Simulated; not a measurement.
# Collinear magnetic orders of EuZn2Sb2

Aim: find out whether EuZn2Sb2 carries moments, and which collinear order costs least.

Calculated with an electronic-structure code; PBEsol with U = 6 eV on Eu f; plane-wave spin-polarised DFT, collinear, default PAW files, self-consistent single point.

**Measured values to reproduce.**

For EuZn2Sb2, trigonal (single crystal grown from Zn-Sb flux, 1.72 K), “Observation of paramagnetic spin-degeneracy lifting in EuZn2Sb2” (2024, arxiv:2407.14481) gives, by SQUID magnetisation: moment (saturated moment per Eu, field in ab plane above 3.4 T) 6.59 μB [field-polarised saturation moment converted from 70 emu/g, not the zero-field ordered …].

## 1. The starting structure

It takes space group P-3m1 (No. 164, trigonal). The conventional cell has a = 4.511 Å, b = 4.511 Å, c = 7.523 Å, α = 90.00°, β = 90.00°, γ = 120.00°. Eu has 6 Sb at 3.29 Å nearest. Nearest to Zn lie 4 Sb at 2.70 to 2.79 Å. Nearest to Sb lie 4 Zn at 2.70 to 2.79 Å and 3 Eu at 3.29 Å. Farther neighbours are not listed.

Coordinates:

```cif
data_structure
_symmetry_space_group_name_H-M 'P 1'
_symmetry_Int_Tables_number 1
_cell_length_a 4.5109
_cell_length_b 4.5109
_cell_length_c 7.5225
_cell_angle_alpha 90.000
_cell_angle_beta 90.000
_cell_angle_gamma 120.000
_cell_volume 132.56
loop_
_atom_site_label
_atom_site_type_symbol
_atom_site_fract_x
_atom_site_fract_y
_atom_site_fract_z
_atom_site_occupancy
Eu1 Eu 0.00000 0.00000 0.00000 1
Zn2 Zn 0.66667 0.33333 0.36150 1
Zn3 Zn 0.33333 0.66667 0.63850 1
Sb4 Sb 0.66667 0.33333 0.73257 1
Sb5 Sb 0.33333 0.66667 0.26743 1
```

## 2. Start 1: ferro +

The first start has every moment pointing the same way.

File input.yaml:

```yaml
crystal:
  lattice:
    - [4.5108652591, 0.0, 0.0]
    - [-2.2554326296, 3.9065239075, 0.0]
    - [0.0, 0.0, 7.52254615]
  atoms:
    - { symbol: Eu, position: [0.0, 0.0, 0.0], spin: 7.0 }
    - { symbol: Zn, position: [0.66666667, 0.33333333, 0.36150299] }
    - { symbol: Zn, position: [0.33333333, 0.66666667, 0.63849701] }
    - { symbol: Sb, position: [0.66666667, 0.33333333, 0.73257433] }
    - { symbol: Sb, position: [0.33333333, 0.66666667, 0.26742567] }
magnetization:
  spin_polarized: true
kpoints:
  mp_grid: { grid: [10, 10, 6] }
hamiltonian:
  xc: pbesol
  hubbard:
    sites: [{ species: Eu, l: f, u_eff: 6.0 }]
    projectors: ortho-atomic
scf:
  occupations: { method: fermi_dirac, width: 0.05 }
  lower_state_search: "off"
checkpoint:
  write: ground.run
  compress: false
  write_wavefunctions: false
  write_every: 100000
```

Command:

```
dft run input.yaml --threads 4 --pin off --max-ram 8192MiB --backend cpu --events-out ev --progress --plain --runs-dir out
```

Numbers of over 12 decimals in the logs are rounded to 6 here.

What it wrote:

```text
Engine: dft, x86_64-unknown-linux-gnu
Pseudopotentials: kind: paw
Pseudopotential: Eu, paw, valence charge 17, recommended cutoff 420 eV (normal), Eu.paw
Pseudopotential: Zn, paw, valence charge 12, recommended cutoff 420 eV (normal), Zn.paw
Pseudopotential: Sb, paw, valence charge 15, recommended cutoff 420 eV (normal), Sb.paw
Functional definition: PBEsol
  exchange = pbesol_x
  correlation = pbesol_c
Crystal: 5 atoms, lattice volume = 132.561 Å³
Basis set: ecut = 420 eV, 2575 PW (Γ)
Bands: 47, of which v1, the nominal top of the filled ones, is band 36 counted from 1 (35 counted from 0)
Symmetry: 12 space group operations
Space group: P-3m1 (ITA 164), of the structure as read, at distance tolerance 5.1e-5 Å
Magnetic group: BNS 164.85 (UNI 1315), of the structure as read, at distance tolerance 5.1e-5 Å
k-points: 72 of 600
Non-local potential: Eu, projectors of the file, l = 0: 3, l = 1: 2, l = 2: 2, l = 3: 3
Non-local potential: Zn, projectors of the file, l = 0: 2, l = 1: 2, l = 2: 3, l = 3: 1
Non-local potential: Sb, projectors of the file, l = 0: 2, l = 1: 2, l = 2: 2, l = 3: 2
PAW form: soft (Blöchl's): semilocal exchange-correlation on the pseudo side does not see the compensation charge
PAW frozen core: Eu, regenerated for the run's functional, and the local potential with it (the file was generated under x = pbe(κ = 0.804, μ = 0.219515), c = pbe(β = 0.066725))
PAW frozen core: Zn, regenerated for the run's functional, and the local potential with it (the file was generated under x = pbe(κ = 0.804, μ = 0.219515), c = pbe(β = 0.066725))
PAW frozen core: Sb, regenerated for the run's functional, and the local potential with it (the file was generated under x = pbe(κ = 0.804, μ = 0.219515), c = pbe(β = 0.066725))
PAW one-centre angular grid: Eu, 590 points (default); XC on 64 Gauss nodes
PAW one-centre angular grid: Zn, 590 points (default); XC on 64 Gauss nodes
PAW one-centre angular grid: Sb, 590 points (default); XC on 64 Gauss nodes
Initial density: superposition of atomic densities (chi_scale 0.1, normalization cell)
Starting moments: Σ|m| = 7 μB on 1 of 5 sites
Initial wavefunctions: pseudopotential atomic-orbital guess
Functional: x = pbesol(κ = 0.804, μ = 0.123457), c = pbesol(β = 0.046)
SCF iter   1: F=—  HF=-28043.684154 eV  |F-HF|=—  |Δ(HF+E_count)|=         —  Δρ=1.81e-1 (↑1.81e-1 ↓1.35e-1)  dr2=7.31e0  dr2_m=3.00e1  M=7.073 μB ∫|m|=7.673 μB  β_m=1.00  ethr=3.10e-3  ⟨swp⟩=7.0  Hψ=28146  notcnv=0
preconditioner: auto → Kerker (q_TF=auto, 2.459 Å⁻¹)  [metal: Δε(μ)=0.007 eV  Ē_g=9.954 eV  σ=0.050 eV  W_gap=0.04  n_scr=34 (ndim 8)  ℏωp=22.6 eV  f_vac=0.016  D(μ)=0.69/eV (n_scr^D=2)]
spin=Collinear: Kerker preconditioning applied to the charge; magnetization (m = ρ↑ − ρ↓) channel mixes plain (no charge-response kernel on spin).
SCF iter   2: F=—  HF=-28035.371335 eV  |F-HF|=—  |Δ(HF+E_count)|=    8.31e0  Δρ=3.50e-2 (↑3.50e-2 ↓1.70e-2)  dr2=2.63e0  dr2_m=6.43e-1  M=7.004 μB ∫|m|=7.402 μB  β_m=1.00  ethr=3.10e-3  ⟨swp⟩=3.0  Hψ=17254  notcnv=0  defer=632
SCF iter   3: F=—  HF=-28038.303698 eV  |F-HF|=—  |Δ(HF+E_count)|=    2.93e0  Δρ=8.63e-3 (↑8.63e-3 ↓6.29e-3)  dr2=7.72e-1  dr2_m=7.64e-3  M=6.995 μB ∫|m|=7.280 μB  β_m=1.00  ethr=3.10e-3  ⟨swp⟩=3.6  Hψ=13357  notcnv=0  defer=627
SCF iter   4: F=—  HF=-28040.982448 eV  |F-HF|=—  |Δ(HF+E_count)|=    2.68e0  Δρ=7.84e-3 (↑7.84e-3 ↓2.62e-3)  dr2=7.08e-2  dr2_m=1.95e-2  M=6.993 μB ∫|m|=7.219 μB  β_m=0.30  ethr=1.09e-3  ⟨swp⟩=3.5  Hψ=15087  notcnv=0  defer=546
SCF iter   5: F=—  HF=-28043.121762 eV  |F-HF|=—  |Δ(HF+E_count)|=    2.14e0  Δρ=4.05e-3 (↑1.58e-3 ↓4.05e-3)  dr2=3.50e-2  dr2_m=5.94e-3  M=6.996 μB ∫|m|=7.219 μB  β_m=1.00  ethr=9.98e-5  ⟨swp⟩=2.9  Hψ=15419  notcnv=0  defer=535
SCF iter   6: F=—  HF=-28043.851466 eV  |F-HF|=—  |Δ(HF+E_count)|=   7.30e-1  Δρ=2.00e-3 (↑1.75e-3 ↓2.00e-3)  dr2=2.14e-2  dr2_m=1.01e-3  M=6.995 μB ∫|m|=7.207 μB  β_m=1.00  ethr=4.93e-5  ⟨swp⟩=2.6  Hψ=12761  notcnv=0  defer=535
SCF iter   7: F=—  HF=-28044.238331 eV  |F-HF|=—  |Δ(HF+E_count)|=   3.87e-1  Δρ=5.76e-3 (↑5.76e-3 ↓7.46e-4)  dr2=3.86e-2  dr2_m=9.88e-3  M=6.991 μB ∫|m|=7.190 μB  β_m=0.30  ethr=3.01e-5  ⟨swp⟩=3.2  Hψ=13660  notcnv=0  defer=535
SCF iter   8: F=—  HF=-28044.344855 eV  |F-HF|=—  |Δ(HF+E_count)|=   1.07e-1  Δρ=1.34e-3 (↑1.34e-3 ↓7.93e-4)  dr2=2.24e-3  dr2_m=8.49e-4  M=6.994 μB ∫|m|=7.201 μB  β_m=1.00  ethr=3.01e-5  ⟨swp⟩=2.5  Hψ=12461  notcnv=0  defer=536
SCF iter   9: F=—  HF=-28044.412268 eV  |F-HF|=—  |Δ(HF+E_count)|=   6.74e-2  Δρ=4.53e-4 (↑4.33e-4 ↓4.53e-4)  dr2=5.66e-4  dr2_m=5.80e-5  M=6.994 μB ∫|m|=7.201 μB  β_m=1.00  ethr=3.15e-6  ⟨swp⟩=2.2  Hψ=11894  notcnv=0  defer=536
SCF iter  10: F=—  HF=-28044.443303 eV  |F-HF|=—  |Δ(HF+E_count)|=   3.10e-2  Δρ=4.06e-4 (↑4.06e-4 ↓2.52e-4)  dr2=3.80e-4  dr2_m=5.74e-5  M=6.994 μB ∫|m|=7.201 μB  β_m=0.30  ethr=7.97e-7  ⟨swp⟩=2.2  Hψ=11714  notcnv=0  defer=536
SCF iter  11: F=—  HF=-28044.457672 eV  |F-HF|=—  |Δ(HF+E_count)|=   1.44e-2  Δρ=4.27e-4 (↑4.27e-4 ↓1.34e-4)  dr2=1.98e-4  dr2_m=5.44e-5  M=6.994 μB ∫|m|=7.200 μB  β_m=0.30  ethr=5.35e-7  ⟨swp⟩=2.0  Hψ=11362  notcnv=0  defer=536
Mixer restart at iter 11: flushing history
spin-set hold released at iteration 11 (settled: charge residual and site-moment steps within their bounds): the magnetisation degrees of freedom join the quasi-Newton model from the next iteration; the mixer history was flushed
SCF iter  12: F=—  HF=-28044.464914 eV  |F-HF|=—  |Δ(HF+E_count)|=   7.24e-3  Δρ=1.45e-4 (↑1.39e-4 ↓1.45e-4)  dr2=1.69e-5  dr2_m=1.76e-5  M=6.994 μB ∫|m|=7.201 μB  β_m=0.65  ethr=2.78e-7  ⟨swp⟩=2.0  Hψ=11315  notcnv=0  defer=536
SCF iter  13: F=—  HF=-28044.472886 eV  |F-HF|=—  |Δ(HF+E_count)|=   7.97e-3  Δρ=7.98e-4 (↑7.98e-4 ↓8.14e-5)  dr2=5.57e-4  dr2_m=2.28e-4  M=6.994 μB ∫|m|=7.198 μB  β_m=0.52  ethr=2.38e-8  ⟨swp⟩=3.2  Hψ=17617  notcnv=0  defer=536
SCF iter  14: F=—  HF=-28044.472532 eV  |F-HF|=—  |Δ(HF+E_count)|=   3.54e-4  Δρ=1.15e-4 (↑1.15e-4 ↓8.03e-5)  dr2=4.40e-6  dr2_m=1.09e-5  M=6.994 μB ∫|m|=7.199 μB  β_m=0.76  ethr=2.38e-8  ⟨swp⟩=2.7  Hψ=12563  notcnv=0  defer=536
SCF iter  15: F=—  HF=-28044.472540 eV  |F-HF|=—  |Δ(HF+E_count)|=   8.04e-6  Δρ=3.20e-5 (↑3.20e-5 ↓1.62e-5)  dr2=1.73e-6  dr2_m=5.19e-7  M=6.994 μB ∫|m|=7.199 μB  β_m=0.88  ethr=6.19e-9  ⟨swp⟩=2.0  Hψ=11589  notcnv=0  defer=535
SCF iter  16: F=—  HF=-28044.472541 eV  |F-HF|=—  |Δ(HF+E_count)|=   5.83e-7  Δρ=1.18e-5 (↑1.18e-5 ↓1.16e-5)  dr2=7.62e-7  dr2_m=2.33e-9  M=6.994 μB ∫|m|=7.199 μB  β_m=0.77  ethr=2.44e-9  ⟨swp⟩=2.0  Hψ=10194  notcnv=0  defer=535
SCF iter  17: F=—  HF=-28044.472541 eV  |F-HF|=—  |Δ(HF+E_count)|=   9.35e-8  Δρ=4.79e-6 (↑4.79e-6 ↓4.65e-6)  dr2=3.60e-7  dr2_m=1.83e-9  M=6.994 μB ∫|m|=7.199 μB  β_m=0.88  ethr=1.07e-9  ⟨swp⟩=2.0  Hψ=8107  notcnv=0  defer=535
SCF iter  18: F=-28044.472541 eV  HF=-28044.472541 eV  |F-HF|=1.17e-8  |Δ(HF+E_count)|=   1.11e-7  Δρ=1.91e-6 (↑1.83e-6 ↓1.91e-6)  dr2=9.10e-8  dr2_m=8.94e-11  M=6.994 μB ∫|m|=7.199 μB  ethr=1.41e-10  ⟨swp⟩=13.2  Hψ=30816  notcnv=0
SCF 1 converged in 18 iterations: F = -28044.472541 eV  dr2 = 9.10e-8
  greatest PAW one-centre occupation: 1.000 electrons in one spin orbital (limit 2), on the Eu atom at site 0 (counted from 0), in its partial waves of l = 0
SCF converged after 18 iterations
Magnetization: 6.9944 μB (38.9972 up, 32.0028 down)
Absolute magnetization: 7.2011 μB (∫|ρ↑−ρ↓|, with the PAW one-centre terms)
Spin contamination: 0.0260 ħ² per cell (⟨S²⟩ above its minimum at these occupations)
Per-site moments (μB) at R_I (Å): [(6.940036, 1.357474), (-0.00831998, 1.113252), (-0.00831998, 1.113252), (-0.022496, 1.113252), (-0.022496, 1.113252)]
Free energy (F): -28044.472541 eV
Harris-Foulkes:  -28044.472541 eV  (|F-HF|=1.17e-8)
Internal energy: -28044.469742 eV  (E = F + TS)
E sigma→0 (E₀):  -28044.471142 eV
Entropy (-TS):   -0.002798 eV (-0.560 meV/atom)
Fermi energy:    9.508040 eV
--- Per-component energies (eV) ---
  E_band       = -316.291508
  E_kinetic    = 1028.245403
  E_local      = -8870.509776  (includes V_loc(G=0)·N_el)
  E_nonlocal   = 2443.798023
  E_hartree    = 3808.083051
  E_xc         = -721.077061
  E_vxc        = -499.245330  (∫ρ·V_xc dr)
  E_hubbard    = 0.141882  (on-site DFT+U / exact-exchange correction)
  E_vhub       = -20.623581  (the Hubbard potential's part of the band-sum identity)
  E_paw        = -18874.803795  (= ΣΔE_a)
  E_vpaw       = -2014.118167  (= ΣTr[D̂ρ^β])
  E_aug_tail   = -0.000712  (compensation charges beyond the density's cutoff)
  E_ewald      = -6861.192012
  E_core_change = 2.845255  (= ΣΔE_core)
  E_smearing   = -0.002798  (= −TS)
  E_closure    = -0.000000  (closes the sum)
  Σ components = -28044.472541   (vs F -28044.472541, Δ=0.00e0)
Occupation matrices written to <dir>
```

Wall time 31 s (4 threads of Intel Xeon Platinum 8488C (Sapphire Rapids), shared host); peak memory 1.1 GiB; 84 s of CPU time.

In the SCF lines HF is the Harris–Foulkes energy and dr2 the Hartree energy of the density residual, in eV; the loop may stop once dr2 is under the threshold and the program's other checks hold. Hψ counts applications of the Hamiltonian.

Site moment by atom:

```csv
atom,site moment (μB)
Eu1,6.94
Zn2,-0.01
Zn3,-0.01
Sb4,-0.02
Sb5,-0.02
```

The run ends ferromagnetic, with moments up to 6.94 μB.

## 3. Order 2, typed as antiferro q=(0,1/2,0) +−

Wavevectors q are in fractions of the reciprocal vectors of the first cell as typed.

Now an order with opposed moments, at the same cutoff and smearing.

This order needs a doubled cell of 10 atoms.

input.yaml, the sections that differ from step 2:

```yaml
crystal:
  lattice:
    - [4.5108652591, 0.0, 0.0]
    - [-4.5108652592, 7.813047815, 0.0]
    - [0.0, 0.0, 7.52254615]
  atoms:
    - { symbol: Eu, position: [0.0, 0.0, 0.0], spin: 7.0 }
    - { symbol: Eu, position: [0.0, 0.5, 0.0], spin: -7.0 }
    - { symbol: Zn, position: [0.66666667, 0.166666665, 0.36150299] }
    - { symbol: Zn, position: [0.66666667, 0.666666665, 0.36150299] }
    - { symbol: Zn, position: [0.33333333, 0.333333335, 0.63849701] }
    - { symbol: Zn, position: [0.33333333, 0.833333335, 0.63849701] }
    - { symbol: Sb, position: [0.66666667, 0.166666665, 0.73257433] }
    - { symbol: Sb, position: [0.66666667, 0.666666665, 0.73257433] }
    - { symbol: Sb, position: [0.33333333, 0.333333335, 0.26742567] }
    - { symbol: Sb, position: [0.33333333, 0.833333335, 0.26742567] }
kpoints:
  mp_grid: { grid: [10, 5, 6] }
# magnetization, hamiltonian, scf, checkpoint: as in step 2
```

What it wrote:

```text
[...]
Crystal: 10 atoms, lattice volume = 265.122 Å³
Basis set: ecut = 420 eV, 5165 PW (Γ)
Bands: 94, of which v1, the nominal top of the filled ones, is band 71 counted from 1 (70 counted from 0)
Symmetry: 4 space group operations
[...]
k-points: 96 of 300
[...]
Starting moments: Σ|m| = 14 μB on 2 of 10 sites
Starting magnetic order: antiferromagnet; a translation exchanges its spin sublattices: spin-degenerate at every k-point
[...]
SCF iter   1: F=—  HF=-56087.491103 eV  |F-HF|=—  |Δ(HF+E_count)|=         —  Δρ=1.60e-1 (↑1.60e-1 ↓1.60e-1)  dr2=1.47e1  dr2_m=5.99e1  M=0.000 μB ∫|m|=15.124 μB  β_m=1.00  ethr=3.10e-3  ⟨swp⟩=6.0  Hψ=37511  notcnv=0  defer=13
[...]
SCF iter  19: F=-56088.943643 eV  HF=-56088.943643 eV  |F-HF|=1.21e-8  |Δ(HF+E_count)|=   6.26e-8  Δρ=7.33e-7 (↑7.33e-7 ↓7.33e-7)  dr2=2.75e-8  dr2_m=5.56e-11  M=0.000 μB ∫|m|=14.331 μB  ethr=7.04e-11  ⟨swp⟩=2.9  Hψ=18747  notcnv=0
SCF 1 converged in 19 iterations: F = -56088.943643 eV  dr2 = 2.75e-8
[...]
SCF converged after 19 iterations
Magnetization: 0.0000 μB (71.0000 up, 71.0000 down)
Absolute magnetization: 14.3349 μB (∫|ρ↑−ρ↓|, with the PAW one-centre terms)
[...]
Per-site moments (μB) at R_I (Å): [(6.945537, 1.357474), (-6.945537, 1.357474), (0.00222808, 1.113252), (-0.00222808, 1.113252), (-0.00222808, 1.113252), (0.00222808, 1.113252), (-0.00241323, 1.113252), (0.00241323, 1.113252), (0.00241323, 1.113252), (-0.00241323, 1.113252)]
Free energy (F): -56088.943643 eV
[...]
Internal energy: -56088.938404 eV  (E = F + TS)
E sigma→0 (E₀):  -56088.941024 eV
Entropy (-TS):   -0.005239 eV (-0.524 meV/atom)
Fermi energy:    9.512125 eV
[...]
Occupation matrices written to <dir>
```

The job ended after 47 s (4 threads; peak memory 3.6 GiB).

Site moment by atom:

```csv
atom,site moment (μB)
Eu1,6.95
Eu2,-6.95
Zn3,0.00
Zn4,0.00
Zn5,0.00
Zn6,0.00
Sb7,0.00
Sb8,0.00
Sb9,0.00
Sb10,0.00
```

The run ends antiferromagnetic, with moments up to 6.95 μB, 0.144 meV an atom above the first run in free energy.

## 4. Energies of the orders

Lowest of the starts tried; no proof of the ground state. Ranking, by row:

```csv
typed order,final state,order kept,energy over the lowest (meV an atom),energy (meV a magnetic atom),largest moment (μB),net moment (μB a cell),atoms
ferro +,ferromagnetic,yes,0,0,6.94,6.994,5
"antiferro q=(0,1/2,0) +-",antiferromagnetic,yes,0.144,0.719,6.946,0,10
```

## 5. What came out

```yaml
lowest_state_found: ferromagnetic (typed ferro +)
largest_site_moment_in_that_state: 6.94 μB
net_moment_a_cell_in_that_state: 6.99 μB
next_state: antiferromagnetic, 0.719 meV a magnetic atom higher
```

**Reading.** Of the runs that finished, the ferromagnetic state from the start «ferro +» lies lowest, with moments up to 6.94 μB, 0.72 meV a magnetic atom below the next, an antiferromagnetic state. The two lowest states lie so close that the mesh, the functional or spin–orbit coupling could swap them. The moments on Eu change by no more than 1 % between the orders, so they keep their size.

To bear in mind: Only free energies at a smearing of 0.05 eV are compared; with states at the Fermi level the differences shift at zero width. Only 2 distinct end states were reached, which is no proof of the ground state: further patterns and wavevectors are not in the ranking. Computed site moments are spin alone, and a bulk measurement is set against the net moment of the parallel state; measured ones hold the orbital part as well. The cell is a computed entry of a database, at its computed volume; whether it is the phase that this substance takes at low temperature was not checked, so the results belong to this structure alone. The program's own search for lower states was off in the run that this rests on. The 4f shell is half filled, so it carries no orbital moment to first order.

Computed beside measured:

| quantity | measured | PBEsol with U = 6 eV on Eu f |
| --- | --- | --- |
| moment (net of the parallel state, a Eu) (μB) | 6.59 | 6.99 (+6.1 %) |

Measured values from arxiv:2407.14481 (2024).

Verdict: The moment is off by +6.1 %. No cell relaxation is part of this session.

[Logs and program files are shortened in this print: banners, set-up blocks, solver, clock and traceback lines can be left out without a mark of their own.]

[Logs are printed without paths, hosts, clocks, repeated set-up lines and the standing remarks that a program may print on its own settings, such as how far it seeks lower states.]

[Hosts, paths, dates, database ids (printed as entryN), source tags and the programs' standing remarks are cut or masked in the printed files.]

[Where a cell is said to come from a database of computed structures, the database is the Materials Project.]
